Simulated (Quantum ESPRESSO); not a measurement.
# ZnS (F-43m): potentials for phonons, part 2 of 3

Wanted: the same phonon run on ZnS (F-43m) at several levels.

Quantum ESPRESSO 7.5; DFT LDA, scalar-relativistic, plane waves, PseudoDojo norm-conserving pseudopotentials.

So far. Step 2 (A probe with smearing): A gap of 1.9 eV opens on this mesh, so the crystal is taken as an insulator; the start stands at -4.4 GPa. Step 4 (Self-consistent run for the response): The cell stands at 0 GPa, close enough for phonons. The relaxed cell has a = 5.298 Å (conventional setting).

The database entry behind the starting cell differs from later determinations by our own check (about 0.1 % short), so it need not match the best structure at ambient conditions.

### Step 5. Zone-centre response

At q = 0 one unit cell holds all displacements; symmetry groups them into irreducible representations that are solved one by one. The response to a field gives ε∞ and the Born charges, which polar modes need.

Contents of ph.in:

```
phonons
&INPUTPH
  prefix = 'x'
  outdir = './tmp'
  fildyn = 'g.dyn'
  tr2_ph = 1.0d-18
  epsil  = .true.
/
0.000000000000 0.000000000000 0.000000000000
```

The run is started by

```sh
OMP_NUM_THREADS=1 mpirun -n 8 ph.x -nk 8 -in ph.in > ph.out
```

Log:

```text
[banners, grids, parts of the stress and lines that vanish by symmetry left out]
[banner, memory and clock lines left out]
Program PHONON v.7.5

     ./tmp/x.save/

     IMPORTANT: XC functional enforced from input :
     Exchange-correlation= PW
                           (   1   4   0   0   0   0   0)
     Any further DFT definition will be discarded
     Please, verify this is what you really want

     G-vector sticks info

     Reading collected, re-writing distributed wavefunctions in ./tmp/

     Number and degeneracy of irreps per q-point
       N         xq(1)         xq(2)         xq(3)   N irreps
       1   0.000000000   0.000000000   0.000000000       2
        3   3

     Calculation of q =    0.0000000   0.0000000   0.0000000

     phonons

     bravais-lattice index     =            0
     lattice parameter (alat)  =       7.0788  a.u.
     unit-cell volume          =     250.8184 (a.u.)^3
     number of atoms/cell      =            2
     number of atomic types    =            2
     kinetic-energy cut-off    =      84.0000  Ry
     charge density cut-off    =     336.0000  Ry
     convergence threshold     =      1.0E-18
     beta                      =       0.7000
     number of iterations used =            4
     Exchange-correlation= PW
                           (   1   4   0   0   0   0   0)

     celldm(1)=    7.07877  celldm(2)=    0.00000  celldm(3)=    0.00000
     celldm(4)=    0.00000  celldm(5)=    0.00000  celldm(6)=    0.00000

     crystal axes: (cart. coord. in units of alat)
               a(1) = ( -0.7071  0.0000  0.7071 )
               a(2) = (  0.0000  0.7071  0.7071 )
               a(3) = ( -0.7071  0.7071  0.0000 )

     reciprocal axes: (cart. coord. in units 2 pi/alat)
               b(1) = ( -0.7071 -0.7071  0.7071 )
               b(2) = (  0.7071  0.7071  0.7071 )
               b(3) = ( -0.7071  0.7071 -0.7071 )

     Atoms inside the unit cell:

     Cartesian axes

     site n.  atom      mass           positions (alat units)
        1  Zn     65.3800   tau(    1) = (   -0.35355    0.35355    0.35355  )
        2  S      32.0600   tau(    2) = (    0.00000    0.00000    0.00000  )

     Computing dynamical matrix for
                    q = (   0.0000000   0.0000000   0.0000000 )

     25 Sym.Ops. (with q -> -q+G )

     G cutoff =  426.4771  (  26229 G-vectors)     FFT grid: ( 45, 45, 45)
     number of k points=    29
                       cart. coord. in units 2pi/alat
        k(    1) = (   0.0000000   0.0000000   0.0000000), wk =   0.0039062
        k(    2) = (  -0.0883883   0.0883883  -0.0883883), wk =   0.0312500
        k(    3) = (  -0.1767767   0.1767767  -0.1767767), wk =   0.0312500
        [... further k-points left out ...]

     PseudoPot. # 1 for Zn read from file:
     ./pseudo/Zn.upf
     Pseudo is Norm-conserving + core correction, Zval = 20.0
     Using radial grid of 1296 points,  6 beta functions with:
                l(1) =   0
                l(2) =   0
                l(3) =   1
                l(4) =   1
                l(5) =   2
                l(6) =   2

     PseudoPot. # 2 for S  read from file:
     ./pseudo/S.upf
     Pseudo is Norm-conserving + core correction, Zval =  6.0
     Using radial grid of 1132 points,  6 beta functions with:
                l(1) =   0
                l(2) =   0
                l(3) =   1
                l(4) =   1
                l(5) =   2
                l(6) =   2

     Mode symmetry, T_d (-43m)  point group:

     Electric field:
     Dielectric constant
     Born effective charges as d Force / d E

     Atomic displacements:
     There are    2 irreducible representations

     Representation     1      3 modes -  To be done

     Representation     2      3 modes -  To be done

     Alpha used in Ewald sum =   2.8000

     Electric Fields Calculation

      iter #   1   av.it.:   9.2
      thresh= 1.000E-02 alpha_mix =  0.700 |ddv_scf|^2 =  1.327E-07

      iter #   2   av.it.:  17.6
      thresh= 3.643E-05 alpha_mix =  0.700 |ddv_scf|^2 =  1.332E-08

      iter #   3   av.it.:  17.1
      thresh= 1.154E-05 alpha_mix =  0.700 |ddv_scf|^2 =  1.062E-10

      iter #   4   av.it.:  17.7
      thresh= 1.030E-06 alpha_mix =  0.700 |ddv_scf|^2 =  2.952E-12

      iter #   5   av.it.:  17.9
      thresh= 1.718E-07 alpha_mix =  0.700 |ddv_scf|^2 =  1.306E-13

      iter #   6   av.it.:  17.7
      thresh= 3.614E-08 alpha_mix =  0.700 |ddv_scf|^2 =  9.021E-16

      iter #   7   av.it.:  17.8
      thresh= 3.004E-09 alpha_mix =  0.700 |ddv_scf|^2 =  1.638E-17

      iter #   8   av.it.:  18.4
      thresh= 4.048E-10 alpha_mix =  0.700 |ddv_scf|^2 =  6.377E-20

     End of electric fields calculation

          Dielectric constant in cartesian axis

          (       6.348322008       0.000000000      -0.000000000 )
          (       0.000000000       6.348322008      -0.000000000 )
          (      -0.000000000      -0.000000000       6.348322008 )

          Effective charges (d Force / dE) in cartesian axis without acoustic sum rule applied (asr)

           atom    1  Zn    Mean Z*:        1.90977
      Ex  (        1.90977       -0.00000       -0.00000 )
      Ey  (       -0.00000        1.90977        0.00000 )
      Ez  (       -0.00000        0.00000        1.90977 )
           atom    2  S     Mean Z*:       -1.92899
      Ex  (       -1.92899       -0.00000       -0.00000 )
      Ey  (       -0.00000       -1.92899       -0.00000 )
      Ez  (       -0.00000       -0.00000       -1.92899 )

          Effective charges Sum: Mean:       -0.01922
             -0.01922       -0.00000       -0.00000
             -0.00000       -0.01922        0.00000
             -0.00000        0.00000       -0.01922

          Effective charges (d Force / dE) in cartesian axis with asr applied:
           atom    1  Zn    Mean Z*:        1.91938
      E*x (        1.91938        0.00000       -0.00000 )
      E*y (       -0.00000        1.91938        0.00000 )
      E*z (       -0.00000        0.00000        1.91938 )
           atom    2  S     Mean Z*:       -1.91938
      E*x (       -1.91938       -0.00000        0.00000 )
      E*y (        0.00000       -1.91938       -0.00000 )
      E*z (        0.00000       -0.00000       -1.91938 )

     Representation #   1 modes #   1   2   3

     Self-consistent Calculation

      iter #   1   av.it.:   8.7
      thresh= 1.000E-02 alpha_mix =  0.700 |ddv_scf|^2 =  1.126E-07

      iter #   2   av.it.:  17.8
      thresh= 3.355E-05 alpha_mix =  0.700 |ddv_scf|^2 =  1.152E-08

      iter #   3   av.it.:  17.6
      thresh= 1.073E-05 alpha_mix =  0.700 |ddv_scf|^2 =  1.254E-10

      iter #   4   av.it.:  17.0
      thresh= 1.120E-06 alpha_mix =  0.700 |ddv_scf|^2 =  4.102E-13

      iter #   5   av.it.:  18.2
      thresh= 6.405E-08 alpha_mix =  0.700 |ddv_scf|^2 =  2.653E-15

      iter #   6   av.it.:  18.3
      thresh= 5.150E-09 alpha_mix =  0.700 |ddv_scf|^2 =  6.126E-17

[...]
End of self-consistent calculation

     Convergence has been achieved

     Representation #   2 modes #   4   5   6

     Self-consistent Calculation

[...]
iter #   3   av.it.:  18.2
      thresh= 8.695E-05 alpha_mix =  0.700 |ddv_scf|^2 =  2.725E-09

      iter #   4   av.it.:  18.3
      thresh= 5.220E-06 alpha_mix =  0.700 |ddv_scf|^2 =  2.193E-10

      iter #   5   av.it.:  18.4
      thresh= 1.481E-06 alpha_mix =  0.700 |ddv_scf|^2 =  1.200E-12

      iter #   6   av.it.:  19.1
      thresh= 1.096E-07 alpha_mix =  0.700 |ddv_scf|^2 =  3.793E-15

      iter #   7   av.it.:  18.5
      thresh= 6.159E-09 alpha_mix =  0.700 |ddv_scf|^2 =  1.839E-16

      iter #   8   av.it.:  18.7
      thresh= 1.356E-09 alpha_mix =  0.700 |ddv_scf|^2 =  1.854E-18

      iter #   9   av.it.:  18.3
      thresh= 1.362E-10 alpha_mix =  0.700 |ddv_scf|^2 =  1.267E-20

     End of self-consistent calculation

     Convergence has been achieved

     Number of q in the star =    1
     List of q in the star:
          1   0.000000000   0.000000000   0.000000000

          Dielectric constant in cartesian axis

          (       6.348322008       0.000000000      -0.000000000 )
          (       0.000000000       6.348322008      -0.000000000 )
          (      -0.000000000      -0.000000000       6.348322008 )

          Effective charges (d Force / dE) in cartesian axis without acoustic sum rule applied (asr)

           atom    1  Zn    Mean Z*:        1.90977
      Ex  (        1.90977       -0.00000       -0.00000 )
      Ey  (       -0.00000        1.90977        0.00000 )
      Ez  (       -0.00000        0.00000        1.90977 )
           atom    2  S     Mean Z*:       -1.92899
      Ex  (       -1.92899       -0.00000       -0.00000 )
      Ey  (       -0.00000       -1.92899       -0.00000 )
      Ez  (       -0.00000       -0.00000       -1.92899 )

          Effective charges Sum: Mean:       -0.01922
             -0.01922       -0.00000       -0.00000
             -0.00000       -0.01922        0.00000
             -0.00000        0.00000       -0.01922

          Effective charges (d Force / dE) in cartesian axis with asr applied:
           atom    1  Zn    Mean Z*:        1.91938
      E*x (        1.91938        0.00000       -0.00000 )
      E*y (       -0.00000        1.91938        0.00000 )
      E*z (       -0.00000        0.00000        1.91938 )
           atom    2  S     Mean Z*:       -1.91938
      E*x (       -1.91938       -0.00000        0.00000 )
      E*y (        0.00000       -1.91938       -0.00000 )
      E*z (        0.00000       -0.00000       -1.91938 )

     Diagonalizing the dynamical matrix

     q = (    0.000000000   0.000000000   0.000000000 )

 **************************************************************************
     freq (    1) =      -0.084763 [THz] =      -2.827402 [cm-1]
     freq (    2) =      -0.084763 [THz] =      -2.827402 [cm-1]
     freq (    3) =      -0.084763 [THz] =      -2.827402 [cm-1]
     freq (    4) =       8.729101 [THz] =     291.171476 [cm-1]
     freq (    5) =       8.729101 [THz] =     291.171476 [cm-1]
     freq (    6) =       8.729101 [THz] =     291.171476 [cm-1]
 **************************************************************************

     Mode symmetry, T_d (-43m)  point group:

     freq (   1-   3) =         -2.8  [cm-1]   --> T_2  G_15 P_4   I+R
     freq (   4-   6) =        291.2  [cm-1]   --> T_2  G_15 P_4   I+R
```

Elapsed: 2.6 min, on 8 MPI ranks of Arm Neoverse V1, shared host.

This step gave:

- miss of the charge sum rule: 0.01922 e
- largest acoustic frequency at the zone centre before the sum rule: -2.83 cm⁻¹
- highest optical zone-centre mode (no LO-TO term): 291.2 cm⁻¹
- lowest optical zone-centre mode: 291.2 cm⁻¹
- mean high-frequency dielectric constant: 6.348
- largest Born charge in size (third of the trace): 1.929 e

Born charge (rows field, columns displacement), before the sum rule (e), principal values of the symmetric part by kind of site:

```csv
atom,atoms with these values,low,middle,high,mean
Zn1,1,1.91,1.91,1.91,1.91
S2,1,-1.93,-1.93,-1.93,-1.93
```

In full for S2:

```
-1.93  0.00  0.00
 0.00 -1.93  0.00
 0.00  0.00 -1.93
```

High-frequency dielectric tensor:

```
6.35 0.00 0.00
0.00 6.35 0.00
0.00 0.00 6.35
```

The acoustic modes at Γ come out as far as 2.8 cm⁻¹ from zero, where they should vanish, a small numerical error; the Born charges miss their sum rule by 0.019 e, which is good.

### Step 6. Zone-centre analysis

A rigid shift of the crystal must cost nothing, but grids and finite bases break this; the acoustic sum rule is imposed before the matrix is diagonalised again. With Born charges the intensities follow, and the static dielectric tensor.

Contents of dynmat.in:

```
&INPUT
  fildyn = 'g.dyn'
  asr    = 'simple'
  fileig = 'dynmat.eig'
  lperm  = .true.
/
```

The run is started by

```sh
dynmat.x -in dynmat.in > dynmat.out
```

Log:

```text
[banner, memory and clock lines left out]
Program DYNMAT v.7.5

     Reading Dynamical Matrix from file g.dyn
     ...Force constants read
     ...epsilon and Z* read
     A direction for q was not specified:TO-LO splitting will be absent

     Polarizability (A^3 units)
     multiply by 0.359354 for Clausius-Mossotti correction
        15.818685    0.000000   -0.000000
         0.000000   15.818685   -0.000000
        -0.000000   -0.000000   15.818685

     IR activities are in (D/A)^2/amu units

# mode   [cm-1]    [THz]      IR
    1     -0.00   -0.0000    0.0000
    2     -0.00   -0.0000    0.0000
    3     -0.00   -0.0000    0.0000
    4    291.18    8.7293    3.9511
    5    291.18    8.7293    3.9511
    6    291.18    8.7293    3.9511

Electronic dielectric permittivity tensor (relative, adimensional)
         6.348322    0.000000   -0.000000
         0.000000    6.348322   -0.000000
        -0.000000   -0.000000    6.348322

 ... with zone-center polar mode contributions
         9.022509    0.000000    0.000000
         0.000000    9.022509    0.000000
         0.000000    0.000000    9.022509
```

It took 0.47 s on 1 thread.

This step gave:

```
mean static dielectric constant : 9.023
```

Unit eigenvectors of the mass-weighted matrix after the sum rule; no LO-TO term. The modes at Γ (shares of kinetic energy by element, %):

```csv
mode,frequency (cm⁻¹),symmetry,Zn %,S %
1,0.0,acoustic,67,33
2,0.0,acoustic,67,33
3,0.0,acoustic,67,33
4,291.2,T2,33,67
5,291.2,T2,33,67
6,291.2,T2,33,67
```

Displacements in mode 5 (291.2 cm⁻¹), the largest set to 1:
```
Zn1  0.00  0.00 -0.49
S2   0.00  0.00  1.00
```

Degenerate modes summed, no LO-TO term. Lines of the infrared spectrum (strongest = 100):

```csv
position (cm⁻¹),lines merged,label,"IR intensity, relative"
291,3,T2,100
```

Static dielectric tensor (ions relaxed, fixed cell):

```
9.02 0.00 0.00
0.00 9.02 0.00
0.00 0.00 9.02
```

The rule moves no optical mode by more than 0.1 cm⁻¹.

### Step 7. The LO-TO splitting (1 0 0)

A longitudinal polar mode sets up a macroscopic field that stiffens it; the term hangs on the direction from which q goes to zero.

Contents of dynmat.in:

```
&INPUT
  fildyn = 'g.dyn'
  asr    = 'simple'
  fileig = 'dynmat.eig'
  q(1)   = 1.0
  q(2)   = 0.0
  q(3)   = 0.0
/
```

The run is started by

```sh
dynmat.x -in dynmat.in > dynmat.out
```

Log:

```text
[banner, memory and clock lines left out]
Program DYNMAT v.7.5

     Reading Dynamical Matrix from file g.dyn
     ...Force constants read
     ...epsilon and Z* read

     Polarizability (A^3 units)
     multiply by 0.359354 for Clausius-Mossotti correction
        15.818685    0.000000   -0.000000
         0.000000   15.818685   -0.000000
        -0.000000   -0.000000   15.818685

     IR activities are in (D/A)^2/amu units

# mode   [cm-1]    [THz]      IR
    1     -0.00   -0.0000    0.0000
    2     -0.00   -0.0000    0.0000
    3     -0.00   -0.0000    0.0000
    4    291.18    8.7293    3.9511
    5    291.18    8.7293    3.9511
    6    347.13   10.4067    3.9511
```

Elapsed: 0.47 s, on 1 thread.

Numbers from this step:

* highest mode moved by the LO-TO term: 347.1 cm⁻¹

Zone-centre frequencies as printed; negative means imaginary. Modes:

```csv
mode,frequency (cm⁻¹)
1,0
2,0
3,0
4,291.2
5,291.2
6,347.1
```

The field moves one mode, from 291 to 347 cm⁻¹; the others stay.

### Step 8. Relaxation, LDA, JTH PAW

Each level has its own equilibrium cell, and frequencies belong to that cell.

The potential files change with the level, under the same file names as before.

This step: DFT LDA, scalar-relativistic, plane waves, JTH PAW pseudopotentials (Quantum ESPRESSO 7.5).

Contents of relax.in:

```
&CONTROL
  calculation   = 'vc-relax'
  prefix        = 'x'
  outdir        = './tmp'
  pseudo_dir    = './pseudo'
  tprnfor       = .true.
  tstress       = .true.
  forc_conv_thr = 2.0d-05
  etot_conv_thr = 1.0d-07
  nstep         = 40
/
&SYSTEM
  ibrav       = 0
  nat         = 2
  ntyp        = 2
  ecutwfc     = 60
  ecutrho     = 300.0
  occupations = 'fixed'
  nbnd        = 11
/
&ELECTRONS
  conv_thr         = 1.0d-11
  mixing_beta      = 0.7
  electron_maxstep = 100
/
&IONS
/
&CELL
  press_conv_thr = 0.2
/
ATOMIC_SPECIES
 Zn     65.3800  Zn.upf
 S      32.0600  S.upf
CELL_PARAMETERS angstrom
    -2.648769940    0.000000000    2.648769940
     0.000000000    2.648769940    2.648769940
    -2.648769940    2.648769940    0.000000000
ATOMIC_POSITIONS crystal
 Zn     0.250000000   0.250000000   0.250000000
 S      0.000000000   0.000000000   0.000000000
K_POINTS automatic
 8 8 8 0 0 0
```

The run is started by

```sh
OMP_NUM_THREADS=1 mpirun -n 8 pw.x -nk 8 -in relax.in > relax.out
```

Log:

```text
[banners, grids, parts of the stress and lines that vanish by symmetry left out]
[banner, memory and clock lines left out]
Program PWSCF v.7.5

[...]
kinetic-energy cutoff     =      60.0000  Ry
     charge density cutoff     =     300.0000  Ry
     scf convergence threshold =      1.0E-11
[...]
energy convergence thresh.=      1.0E-07
     force convergence thresh. =      2.0E-05
     press convergence thresh. =      2.0E-01
     Exchange-correlation= SLA PW NOGX NOGC
                           (   1   4   0   0   0   0   0)
[...]
24 Sym. Ops. (no inversion) found
[...]
number of k points=    29
[...]
End of self-consistent calculation
[...]
highest occupied, lowest unoccupied level (ev):     7.0414    9.1532
!    total energy              =    -302.44333705 Ry
[...]
convergence has been achieved in  11 iterations
[...]
kinetic-energy cutoff     =      60.0000  Ry
     charge density cutoff     =     300.0000  Ry
     scf convergence threshold =      1.0E-13
[...]
press convergence thresh. =      2.0E-01
     Exchange-correlation= SLA PW NOGX NOGC
                           (   1   4   0   0   0   0   0)
[...]
24 Sym. Ops. (no inversion) found
[...]
number of k points=    29
[...]
End of self-consistent calculation
[...]
highest occupied, lowest unoccupied level (ev):     7.0804    9.2041
!    total energy              =    -302.44333877 Ry
[...]
convergence has been achieved in  14 iterations
[...]
atom    1 type  1   force =     0.00000000    0.00000000    0.00000000
     atom    2 type  2   force =     0.00000000    0.00000000    0.00000000
     Total force =     0.000000     Total SCF correction =     0.000000
[...]
total   stress  (Ry/bohr**3)                   (kbar)     P=        0.06
[...]
XML data file, charge density, pseudopotentials, collected wavefunctions
```

Elapsed: 24 s, on 8 MPI ranks.

Little changed from the start: no atom moved by 0.005 Å and no cell edge by 0.1 %.

This step gave:

```
volume per atom   : 18.53 Å³
pressure          : 0.006000 GPa
gap on the k-mesh : 2.124 eV
```

The volume changes by -0.3 % from the cell with which this run began.

### Step 9. Self-consistent run for the response, LDA, JTH PAW

Contents of scf.in:

```
&CONTROL
  calculation = 'scf'
  prefix      = 'x'
  outdir      = './tmp'
  pseudo_dir  = './pseudo'
  tprnfor     = .true.
  tstress     = .true.
/
&SYSTEM
  ibrav       = 0
  nat         = 2
  ntyp        = 2
  ecutwfc     = 50.0
  ecutrho     = 250.0
  occupations = 'fixed'
  nbnd        = 11
/
&ELECTRONS
  conv_thr         = 1.0d-12
  mixing_beta      = 0.7
  electron_maxstep = 100
/
ATOMIC_SPECIES
 Zn     65.3800  Zn.upf
 S      32.0600  S.upf
CELL_PARAMETERS angstrom
    -2.646430766    0.000000000    2.646430766
     0.000000000    2.646430766    2.646430766
    -2.646430766    2.646430766    0.000000000
ATOMIC_POSITIONS crystal
 Zn     0.250000000   0.250000000   0.250000000
 S      0.000000000   0.000000000   0.000000000
K_POINTS automatic
 8 8 8 0 0 0
```

The run is started by

```sh
OMP_NUM_THREADS=1 mpirun -n 8 pw.x -nk 8 -in scf.in > scf.out
```

Log:

```text
[banners, grids, parts of the stress and lines that vanish by symmetry left out]
[banner, memory and clock lines left out]
Program PWSCF v.7.5

[...]
kinetic-energy cutoff     =      50.0000  Ry
     charge density cutoff     =     250.0000  Ry
     scf convergence threshold =      1.0E-12
[...]
Exchange-correlation= SLA PW NOGX NOGC
                           (   1   4   0   0   0   0   0)
[...]
24 Sym. Ops. (no inversion) found
[...]
number of k points=    29
[...]
End of self-consistent calculation
[...]
highest occupied, lowest unoccupied level (ev):     7.0804    9.2042
!    total energy              =    -302.44317396 Ry
[...]
convergence has been achieved in  13 iterations
[...]
atom    1 type  1   force =    -0.00000000   -0.00000000    0.00000000
     atom    2 type  2   force =     0.00000000   -0.00000000    0.00000000
     Total force =     0.000000     Total SCF correction =     0.000000
[...]
total   stress  (Ry/bohr**3)                   (kbar)     P=        0.56
[...]
XML data file, charge density, pseudopotentials, collected wavefunctions
```

It took 3.1 s on 8 MPI ranks; 24 s of CPU time.

This step gave:

* pressure: 0.05600 GPa

(Part 2 of 3 ends here.)

[Host names and launcher messages were left out of these logs when they were recorded.]

[Logs are printed without paths, hosts, clocks, repeated set-up lines and the standing remarks that a program may print on its own settings, such as how far it seeks lower states.]

[Hosts, paths, dates, database ids (printed as entryN), source tags and the programs' standing remarks are cut or masked in the printed files.]
